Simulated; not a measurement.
# Angle-resolved view of the (111) face of fcc Pd (9-atom slab), part 2 of 2

How far below the vacuum do the levels of the (111) face of fcc Pd (9-atom slab) lie, and where along the normal do they sit? Spin–orbit coupling is left out of the bands unless a step names it.

DFT, PBEsol, plane-wave PAW, default files, scalar-relativistic.

So far, work function, upper face (eV): step 2 (relaxation) 5.35.

## (3) Bands by layer (continued)

A(k,E), total over k along the path and E. Zero: Fermi level.

Ten even steps from '_' (0.1 eV⁻¹) to '@' (22.1 eV⁻¹), each cell a mean:
```
__________..____________________________........____________
__........::............................::----==--::....____
--------------::::::::------::::::::::--==********++==------
==--::..::--==--::::----------::::::--++**++------====----==
..::::::::::--==----==========------==++==::::::::----::::..
--------------==--====++++++====--==++==--::::::::::--::----
--------------==++==----::::--====++==--::::::::::::::------
::::----------==++++----::----++**++==--::::::::::::------::
--------------==**######**########++====----::::::::--------
==--------========++##@@@@@@%%**==--====------::::::::::--==
------====------========--========----::::::::::::::::::----
================--::..........::----::............::--======
++++========++==::..____________..----::::........::--==++++
====--====------::..__________..::::--------::::::----======
....::::::::::..::::::........::::::::--==------------::....
____________........::::::::::........::::----------..______
______________........................____........__________
________________....____....____..__________________________
__________________..__________..____________________________
____________________..______..______________________________
____________________________________________________________
____________________________________________________________
```
Columns: k along the path (Å⁻¹) from 0 to 3.60; rows upwards: E (eV) from -7.7 to 0.876.

A(k,E), top over k along the path and E. Zero: Fermi level.

Values in eV⁻¹, 12 rows by 16 columns, each cell a mean:
```
0.29 0.47 0.72 0.63 0.48 0.51 0.55 0.53 0.51 0.50 0.65 1.21 1.40 0.78 0.40 0.28
1.78 1.51 1.53 1.83 1.37 1.56 2.04 1.77 1.41 1.39 2.24 2.93 2.56 2.61 2.03 1.83
1.48 1.58 1.62 2.04 2.01 2.26 2.35 2.36 1.96 2.12 2.67 1.67 1.43 1.71 1.70 1.49
1.50 1.57 1.54 1.91 2.63 1.92 1.51 1.67 2.39 2.83 1.93 1.32 1.22 1.29 1.73 1.54
2.41 2.26 2.22 2.00 2.65 3.54 3.53 3.58 3.40 2.62 1.85 1.36 1.15 1.34 1.76 2.34
1.92 1.88 2.04 2.28 2.20 2.38 2.52 2.46 2.14 1.67 1.41 1.29 1.29 1.28 1.44 1.89
2.42 2.31 2.19 2.19 1.42 0.55 0.39 0.44 0.87 1.51 1.20 0.89 0.81 1.10 1.99 2.40
1.15 1.31 1.44 1.24 1.21 0.87 0.43 0.61 1.15 1.32 1.72 1.80 1.73 1.84 1.62 1.18
0.19 0.24 0.27 0.47 0.64 0.89 1.14 1.04 0.73 0.71 0.83 1.14 1.30 1.01 0.42 0.20
0.08 0.09 0.09 0.12 0.39 0.54 0.56 0.56 0.50 0.26 0.15 0.18 0.22 0.17 0.10 0.08
0.05 0.05 0.05 0.06 0.12 0.36 0.48 0.43 0.23 0.08 0.06 0.07 0.07 0.07 0.05 0.05
0.03 0.03 0.03 0.04 0.05 0.10 0.19 0.14 0.06 0.04 0.04 0.04 0.04 0.04 0.03 0.03
```
Columns: k along the path (Å⁻¹) from 0 to 3.60; rows upwards: E (eV) from -7.7 to 0.876.

A(k,E), middle over k along the path and E. Zero: Fermi level.

Ten even steps from '_' (0.05 eV⁻¹) to '@' (8.11 eV⁻¹), each cell a mean:
```
__________..______________________________....______________
__............________........__..__......::------::....____
------::----::........::::::..........::==++**++++==--------
--::......::--::::::::::--::::::::::::==++==--::------------
..........::------::----------::::::--++--::::::::::::::....
--------------------==++++++==------==--::::......::::::----
--------------======--::::::------====::::::......::::::----
......::::------====::::::::::==++++----::::::::::::::--::..
..::::::::::::==++****++++++**##**++==----::::::::::::::::..
==--------====--==++##@@@@@@##++==--==------::::::::::::--==
------------------==============----::::::::::::::::::::----
==================::..........::----::..............::--====
++++++======++--....____________..::::::............::====++
==========------::..____________..::::::::::::..::----======
....::::::::::..::::..______..::::::::----------------::....
____________........::::..::::........::------------::..____
______________........................____..........________
________________..______..______..__________________________
__________________..________________________________________
____________________..______..______________________________
______________________......________________________________
____________________________________________________________
```
Columns: k along the path (Å⁻¹) from 0 to 3.60; rows upwards: E (eV) from -7.7 to 0.876.

Peaks of A(k,E) at the labelled points: for each region the eleven nearest the zero at most, each over 6 % of that point's highest, and the highest may be left out; weight and spread sum the levels within three half widths or 0.3 eV, so near peaks share levels. Peaks of the spectral function, the first 40 of 57 rows:

| point | weight on | E (eV) | A (1/eV) | weight near the peak | rms spread of levels (eV) |
| --- | --- | --- | --- | --- | --- |
| K | total | -4.28 | 11.58 | 15 | 0.265 |
| K | total | -3.8 | 13.68 | 14 | 0.273 |
| K | total | -2.86 | 11.19 | 13 | 0.383 |
| K | total | -2.28 | 8.859 | 8 | 0.25 |
| K | total | -1.44 | 11.65 | 8 | 0.118 |
| K | total | -0.28 | 11.37 | 9 | 0.128 |
| K | top | -3.78 | 2.664 | 3.162 | 0.302 |
| K | top | -3.44 | 2.41 | 3.041 | 0.333 |
| K | top | -2.78 | 2.138 | 3.079 | 0.275 |
| K | top | -2.28 | 3.577 | 2.669 | 0.213 |
| K | top | -1.22 | 2.165 | 1.498 | 0.127 |
| K | top | -0.3 | 2.597 | 2.03 | 0.126 |
| K | middle | -4.34 | 4.345 | 5.134 | 0.262 |
| K | middle | -3.8 | 5.147 | 4.312 | 0.199 |
| K | middle | -2.9 | 4.515 | 2.998 | 0.102 |
| K | middle | -1.46 | 4.87 | 3.031 | 0.06 |
| K | middle | -0.24 | 3.508 | 2.972 | 0.139 |
| Γ | total | -6.92 | 2.62 | 3 | 0.33 |
| Γ | total | -6.4 | 2.506 | 3 | 0.423 |
| Γ | total | -5.36 | 6.034 | 6 | 0.271 |
| Γ | total | -2.8 | 24.37 | 23 | 0.2 |
| Γ | total | -1.22 | 15.07 | 13 | 0.233 |
| Γ | total | -0.1 | 10.01 | 9 | 0.231 |
| Γ | top | -6.9 | 0.492 | 0.559 | 0.307 |
| Γ | top | -6.4 | 0.62 | 0.735 | 0.409 |
| Γ | top | -5.86 | 0.671 | 0.771 | 0.401 |
| Γ | top | -5.08 | 1.693 | 1.179 | 0.147 |
| Γ | top | -2.68 | 4.779 | 4.981 | 0.205 |
| Γ | top | -1.14 | 3.036 | 2.577 | 0.216 |
| Γ | top | -0.1 | 2.669 | 2.305 | 0.214 |
| Γ | middle | -7.18 | 1.112 | 0.751 | 0.126 |
| Γ | middle | -6.4 | 0.864 | 0.916 | 0.392 |
| Γ | middle | -5.36 | 2.453 | 1.887 | 0.222 |
| Γ | middle | -2.84 | 8.706 | 7.774 | 0.156 |
| Γ | middle | -1.26 | 5.716 | 3.944 | 0.122 |
| Γ | middle | -0.34 | 2.792 | 3.212 | 0.311 |
| Γ | middle | -0.08 | 2.846 | 2.779 | 0.233 |
| M | total | -5.06 | 9.379 | 12 | 0.308 |
| M | total | -3.64 | 3.629 | 4 | 0.39 |
| M | total | -2.92 | 7.704 | 7 | 0.285 |

* holds the states left over by the projection beside any projected weight of its own. The DOS by E, zero at the Fermi level; read off at these points; values in states/eV/cell:

| E (eV) | total | Pd 4d | Pd 5p* | Pd 5s |
| --- | --- | --- | --- | --- |
| -7.750 | 0 | 0 | 0 | 0 |
| -7.500 | 0.00134 | 0 | 0.00134 | 0 |
| -7.250 | 0.0773 | 2.3e-4 | 0.0771 | 6.5e-7 |
| -7.000 | 0.265 | 0.00294 | 0.262 | 2.7e-6 |
| -6.750 | 0.416 | 0.0106 | 0.405 | 1.0e-5 |
| -6.500 | 0.596 | 0.0318 | 0.564 | 4.6e-5 |
| -6.250 | 0.730 | 0.0681 | 0.661 | 1.6e-4 |
| -6.000 | 0.888 | 0.129 | 0.759 | 4.5e-4 |
| -5.750 | 1.17 | 0.255 | 0.909 | 0.00123 |
| -5.500 | 2.19 | 1.11 | 1.06 | 0.00952 |
| -5.250 | 6.56 | 5.31 | 1.19 | 0.0521 |
| -5.000 | 12.3 | 10.8 | 1.46 | 0.0796 |
| -4.750 | 17.0 | 15.6 | 1.28 | 0.0905 |
| -4.625 | 17.9 | 16.7 | 1.11 | 0.0851 |
| -4.500 | 17.5 | 16.5 | 0.901 | 0.0718 |
| -4.250 | 16.3 | 15.5 | 0.667 | 0.0489 |
| -4.000 | 13.8 | 13.3 | 0.472 | 0.0267 |
| -3.750 | 13.2 | 12.8 | 0.361 | 0.0114 |
| -3.500 | 14.5 | 14.0 | 0.490 | 0.00759 |
| -3.250 | 14.3 | 13.6 | 0.664 | 0.00853 |
| -3.000 | 15.5 | 14.8 | 0.670 | 0.00852 |
| -2.750 | 22.1 | 21.2 | 0.882 | 0.00881 |
| -2.625 | 24.5 | 23.5 | 1.04 | 0.00958 |
| -2.500 | 23.8 | 22.7 | 1.09 | 0.00898 |
| -2.250 | 18.4 | 17.5 | 0.869 | 0.00519 |
| -2.000 | 15.6 | 14.6 | 0.969 | 0.00460 |
| -1.750 | 16.1 | 15.1 | 0.996 | 0.00574 |
| -1.500 | 16.9 | 16.0 | 0.938 | 0.00643 |
| -1.325 | 17.9 | 17.0 | 0.891 | 0.00652 |
| -1.250 | 17.5 | 16.6 | 0.908 | 0.00635 |
| -1.000 | 16.3 | 15.4 | 0.877 | 0.00531 |
| -0.750 | 16.0 | 15.1 | 0.837 | 0.00529 |
| -0.500 | 16.3 | 15.4 | 0.907 | 0.00519 |
| -0.250 | 21.6 | 20.5 | 1.14 | 0.00713 |
| -0.125 | 24.1 | 23.0 | 1.15 | 0.00620 |
| 0.000 | 20.6 | 19.8 | 0.834 | 0.00409 |
| 0.250 | 8.40 | 7.30 | 1.10 | 0.00483 |
| 0.500 | 2.87 | 1.36 | 1.50 | 0.00552 |

This run's widths, added to any smearing of the DOS itself: Gaussian 0.6 eV, Lorentzian 0.2 eV. The intensity by binding energy, zero at the Fermi level; values in % of the maximum within 13 eV:

| binding energy (eV) | 21.2 eV | 40.8 eV | 1253.6 eV | 1486.7 eV | 5950 eV |
| --- | --- | --- | --- | --- | --- |
| -1.0 | 2.83 | 2.84 | 2.80 | 2.80 | 2.79 |
| -0.5 | 9.81 | 9.72 | 9.77 | 9.77 | 9.75 |
| 0.0 | 52.3 | 52.1 | 52.0 | 51.9 | 51.8 |
| 0.5 | 83.5 | 86.8 | 81.7 | 81.5 | 80.9 |
| 1.0 | 84.4 | 88.9 | 82.3 | 82.1 | 81.4 |
| 1.5 | 84.2 | 87.1 | 82.9 | 82.8 | 82.4 |
| 2.0 | 88.4 | 93.0 | 86.3 | 86.1 | 85.5 |
| 2.5 | 99.8 | 98.9 | 99.7 | 99.6 | 99.5 |
| 3.0 | 83.7 | 78.4 | 85.5 | 85.6 | 86.1 |
| 3.5 | 71.0 | 66.7 | 72.4 | 72.5 | 72.9 |
| 4.0 | 71.2 | 66.5 | 72.4 | 72.5 | 73.0 |
| 4.5 | 70.5 | 59.3 | 74.2 | 74.5 | 76.2 |
| 5.0 | 45.5 | 32.9 | 50.2 | 50.6 | 52.9 |
| 5.5 | 15.1 | 10.3 | 16.8 | 17.0 | 18.3 |
| 6.0 | 4.12 | 3.03 | 4.38 | 4.43 | 5.06 |
| 6.5 | 1.95 | 1.51 | 1.99 | 2.02 | 2.41 |
| 7.0 | 1.18 | 0.960 | 1.20 | 1.21 | 1.41 |
| 7.5 | 0.797 | 0.691 | 0.819 | 0.823 | 0.882 |
| 8.0 | 0.601 | 0.536 | 0.619 | 0.621 | 0.641 |
| 8.5 | 0.479 | 0.433 | 0.493 | 0.494 | 0.507 |
| 9.0 | 0.394 | 0.358 | 0.404 | 0.405 | 0.414 |

Maxima picked by a test of local sharpness, so broad peaks and shoulders can be missing; peaks within 0.45 eV of a curve's cut are left out. Valence peaks, by row:

| photon energy (eV) | binding energy (eV) | height (% of the maximum within 13 eV) | main shell | its share (%) |
| --- | --- | --- | --- | --- |
| 21.2 | 4.3 | 73.01 | Pd 4d | 99.67 |
| 21.2 | 2.5 | 100 | Pd 4d | 99.72 |
| 21.2 | 1.2 | 84.73 | Pd 4d | 99.68 |
| 40.8 | 4.1 | 66.68 | Pd 4d | 99.98 |
| 40.8 | 2.4 | 100 | Pd 4d | 99.98 |
| 40.8 | 0.95 | 89 | Pd 4d | 99.98 |
| 1254 | 4.35 | 75.55 | Pd 4d | 99.75 |
| 1254 | 2.55 | 100 | Pd 4d | 99.82 |
| 1254 | 1.3 | 83.22 | Pd 4d | 99.79 |
| 1487 | 4.35 | 75.76 | Pd 4d | 99.71 |
| 1487 | 2.55 | 100 | Pd 4d | 99.79 |
| 1487 | 1.3 | 83.11 | Pd 4d | 99.76 |
| 5950 | 4.4 | 76.99 | Pd 4d | 98.55 |
| 5950 | 2.55 | 100 | Pd 4d | 99.13 |
| 5950 | 1.35 | 82.72 | Pd 4d | 98.97 |
| 5950 | 0.55 | 81.11 | Pd 4d | 99 |

The planar mean, electrostatic potential oscillates, so the rows of the table below give means over windows of 2.15 Å about each position, cut where the curve ends. Its maxima inside the range that stand out by 2 % of the span (Å: eV): 7.7: 0.867, 9.9: 0.663, 12.2: 0.605, 14.3: 0.881, 16.6: 0.881, 18.8: 0.605, 21.1: 0.663, 23.2: 0.867. Its minima: 6.6: -18.5, 8.7: -18.5, 11.0: -18.6, 13.2: -18.5, 15.5: -18.6, 17.8: -18.5, 19.9: -18.6, 22.2: -18.5, 24.4: -18.5.

From the Fermi level. The planar mean, electrostatic potential by z; means over each step:

| z (Å) | planar mean, electrostatic potential (eV) |
| --- | --- |
| 1.07 | 5.39 |
| 3.22 | 5.37 |
| 5.37 | -0.718 |
| 7.52 | -8.12 |
| 9.67 | -8.47 |
| 11.82 | -8.49 |
| 13.97 | -8.34 |
| 16.12 | -8.44 |
| 18.27 | -8.70 |
| 20.42 | -8.80 |
| 22.57 | -8.71 |
| 24.72 | -8.02 |
| 26.87 | 5.18 |
| 29.02 | 5.39 |

Shapes are the site's partial DOS without matrix elements, which overweights lines from ligand s bands. Table of intensity, Pd L-beta2 by emission energy less the core level's binding energy, zero at the Fermi level; read off at these points:

| emission energy less the core level's binding energy (eV) | intensity, Pd L-beta2 (% of the unpolarised maximum) |
| --- | --- |
| -9.00 | 6.69 |
| -8.50 | 8.05 |
| -8.00 | 9.89 |
| -7.50 | 12.5 |
| -7.00 | 16.3 |
| -6.50 | 22.0 |
| -6.00 | 30.9 |
| -5.50 | 44.1 |
| -5.00 | 60.0 |
| -4.50 | 74.2 |
| -4.00 | 83.9 |
| -3.50 | 91.1 |
| -3.00 | 97.0 |
| -2.50 | 99.9 |
| -2.42 | 100.0 |
| -2.00 | 98.5 |
| -1.50 | 94.1 |
| -1.00 | 87.3 |
| -0.50 | 76.3 |
| 0.00 | 60.3 |
| 0.50 | 42.9 |
| 1.00 | 29.7 |

Window up to 0.7 eV. Shell moments, by row:

| element | shell | occupied states an atom | centre of occupied part (eV) | rms width of occupied part (eV) | centre up to the window's top (eV) | rms width up to the window's top (eV) |
| --- | --- | --- | --- | --- | --- | --- |
| Pd | 5p* | 0.6606 | -3.359 | 2.02 | -2.851 | 2.281 |
| Pd | 4d | 9.314 | -2.505 | 1.507 | -2.37 | 1.581 |

Recipe: projected DOS times atomic cross section and asymmetry factor (linear light, 0° from the polarisation), occupied states only, Fermi edge at 77 K, a Lorentzian width of 0.2 eV growing by 0 eV per eV of binding energy, and a resolution of 0.6 eV. Each atom is damped by exp[−depth/(λ cos θ)], θ = 60° from the normal, λ from the universal curve. Curves are cut 10 eV under the photon energy, above any shell that the free atom's threshold puts out of reach, or at the lower edge of the window: 9.1 eV at 21.2 eV, 9.1 eV at 40.8 eV, 9.1 eV at 1253.6 eV, 9.1 eV at 1486.7 eV and 9.1 eV at 5950 eV. A star in tables and legends marks shells that hold the states left over by the projection (6.5 % of the filled ones), a stand-in for orbitals that the files don't project on. Matrix elements of the solid and inelastic losses aren't modelled, nor non-dipole terms, which matter above 3 keV.

How the area divides among the shells (%):

| shell | 21.2 eV | 40.8 eV | 1253.6 eV | 1486.7 eV | 5950 eV |
| --- | --- | --- | --- | --- | --- |
| Pd 4d | 99.6 | 100.0 | 99.7 | 99.7 | 98.6 |

Regions along c: top from 21.1 to 28.4 Å, middle from 12.1 to 18.8 Å.

States with weight above 0.08 nearest the zero at K of the zone, within the window kept, -7.2 to 1.0 eV (levels that the program groups as degenerate share a row):

| E (eV) | weight, total | weight, top | weight, middle |
| --- | --- | --- | --- |
| -1.48 | 1.00 | 0.01 | 0.53 |
| -1.43 | 2.00 | 0.37 | 0.63 |
| -1.41 | 1.00 | 0.02 | 0.48 |
| -1.19 | 2.00 | 0.92 | 0.10 |
| -0.48 | 2.00 | 0.56 | 0.65 |
| -0.41 | 1.00 | 0.17 | 0.59 |
| -0.30 | 2.00 | 0.44 | 0.35 |
| -0.23 | 1.00 | 0.41 | 0.02 |
| -0.16 | 2.00 | 0.21 | 0.98 |
| -0.13 | 1.00 | 0.24 | 0.39 |

States with weight above 0.08 nearest the zero at Γ of the zone, within the window kept, -7.2 to 1.0 eV (levels that the program groups as degenerate share a row):

| E (eV) | weight, total | weight, top | weight, middle |
| --- | --- | --- | --- |
| -1.28 | 2.00 | 0.12 | 1.74 |
| -1.25 | 2.00 | 0.40 | 0.23 |
| -1.13 | 2.00 | 0.71 | 0.54 |
| -1.10 | 1.00 | 0.24 | 0.27 |
| -0.92 | 2.00 | 0.55 | 0.43 |
| -0.63 | 2.00 | 0.42 | 0.60 |
| -0.34 | 2.00 | 0.54 | 0.88 |
| -0.12 | 2.00 | 0.74 | 0.13 |
| -0.03 | 1.00 | 0.19 | 0.45 |
| -0.03 | 2.00 | 0.41 | 0.72 |

The largest force component on a free atom is 0.013 eV/Å, so the atoms are at rest for these settings too. The work function differs by 0.04 eV from that of the relaxation's coarser mesh, a measure of the mesh error. At the Fermi level the DOS is 20.67 states/eV a cell, and on the broadened curves Pd 4d holds 96 % of the total there.

## (4) Outcome

```yaml
work_function: 5.39 eV
pd_4d_centre_of_the_filled_part_above_minus_10_ev_from_the_plotted_curve_layer_1: -2.17 eV
pd_4d_centre_of_the_filled_part_above_minus_10_ev_from_the_plotted_curve_layer_3: -2.70 eV
pd_4d_centre_of_the_filled_part_above_minus_10_ev_from_the_plotted_curve_middle: -2.64 eV
```

In words: The Fermi level of the (111) face of fcc Pd (9-atom slab) lies 5.39 eV below the vacuum. Only the strongest levels a point were stored, too few to count surface states. At 21.2 eV the valence spectrum has its highest listed peaks within 8.65 eV at 1.2 eV (Pd 4d), 2.5 eV (Pd 4d) and 4.3 eV (Pd 4d). At 1486.7 eV the valence spectrum has its highest listed peaks within 8.65 eV at 1.3 eV (Pd 4d), 2.5 eV (Pd 4d) and 4.3 eV (Pd 4d). The shell named is the one with most of the intensity, cross sections included, not always the one with most states there. Small or evenly spaced maxima in the DOS and spectra can be ripples of the k-mesh or the slab's few quantum-well levels. Spin–orbit coupling is left out, which matters for the heavy atoms here.

What the underlying runs cost (PBEsol, Pd, 9 atoms, cutoff 420 eV), all on 4 threads of Arm Neoverse V2, shared host:

| run | k-mesh | wall time |
| --- | --- | --- |
| relaxation of atoms | 12×12×1 | 15 s |
| SCF, states at listed k-points, fields at the nuclei and DOS | 18×18×1 | 22 s |

[Logs are printed without paths, hosts, clocks, repeated set-up lines and the standing remarks that a program may print on its own settings, such as how far it seeks lower states.]

[Hosts, paths, dates, database ids (printed as entryN), source tags and the programs' standing remarks are cut or masked in the printed files.]

[Maps of the electrostatic potential energy from the program leave out the sawtooth potential of an applied field or a dipole correction, so their vacuum need not be flat; work functions include it.]
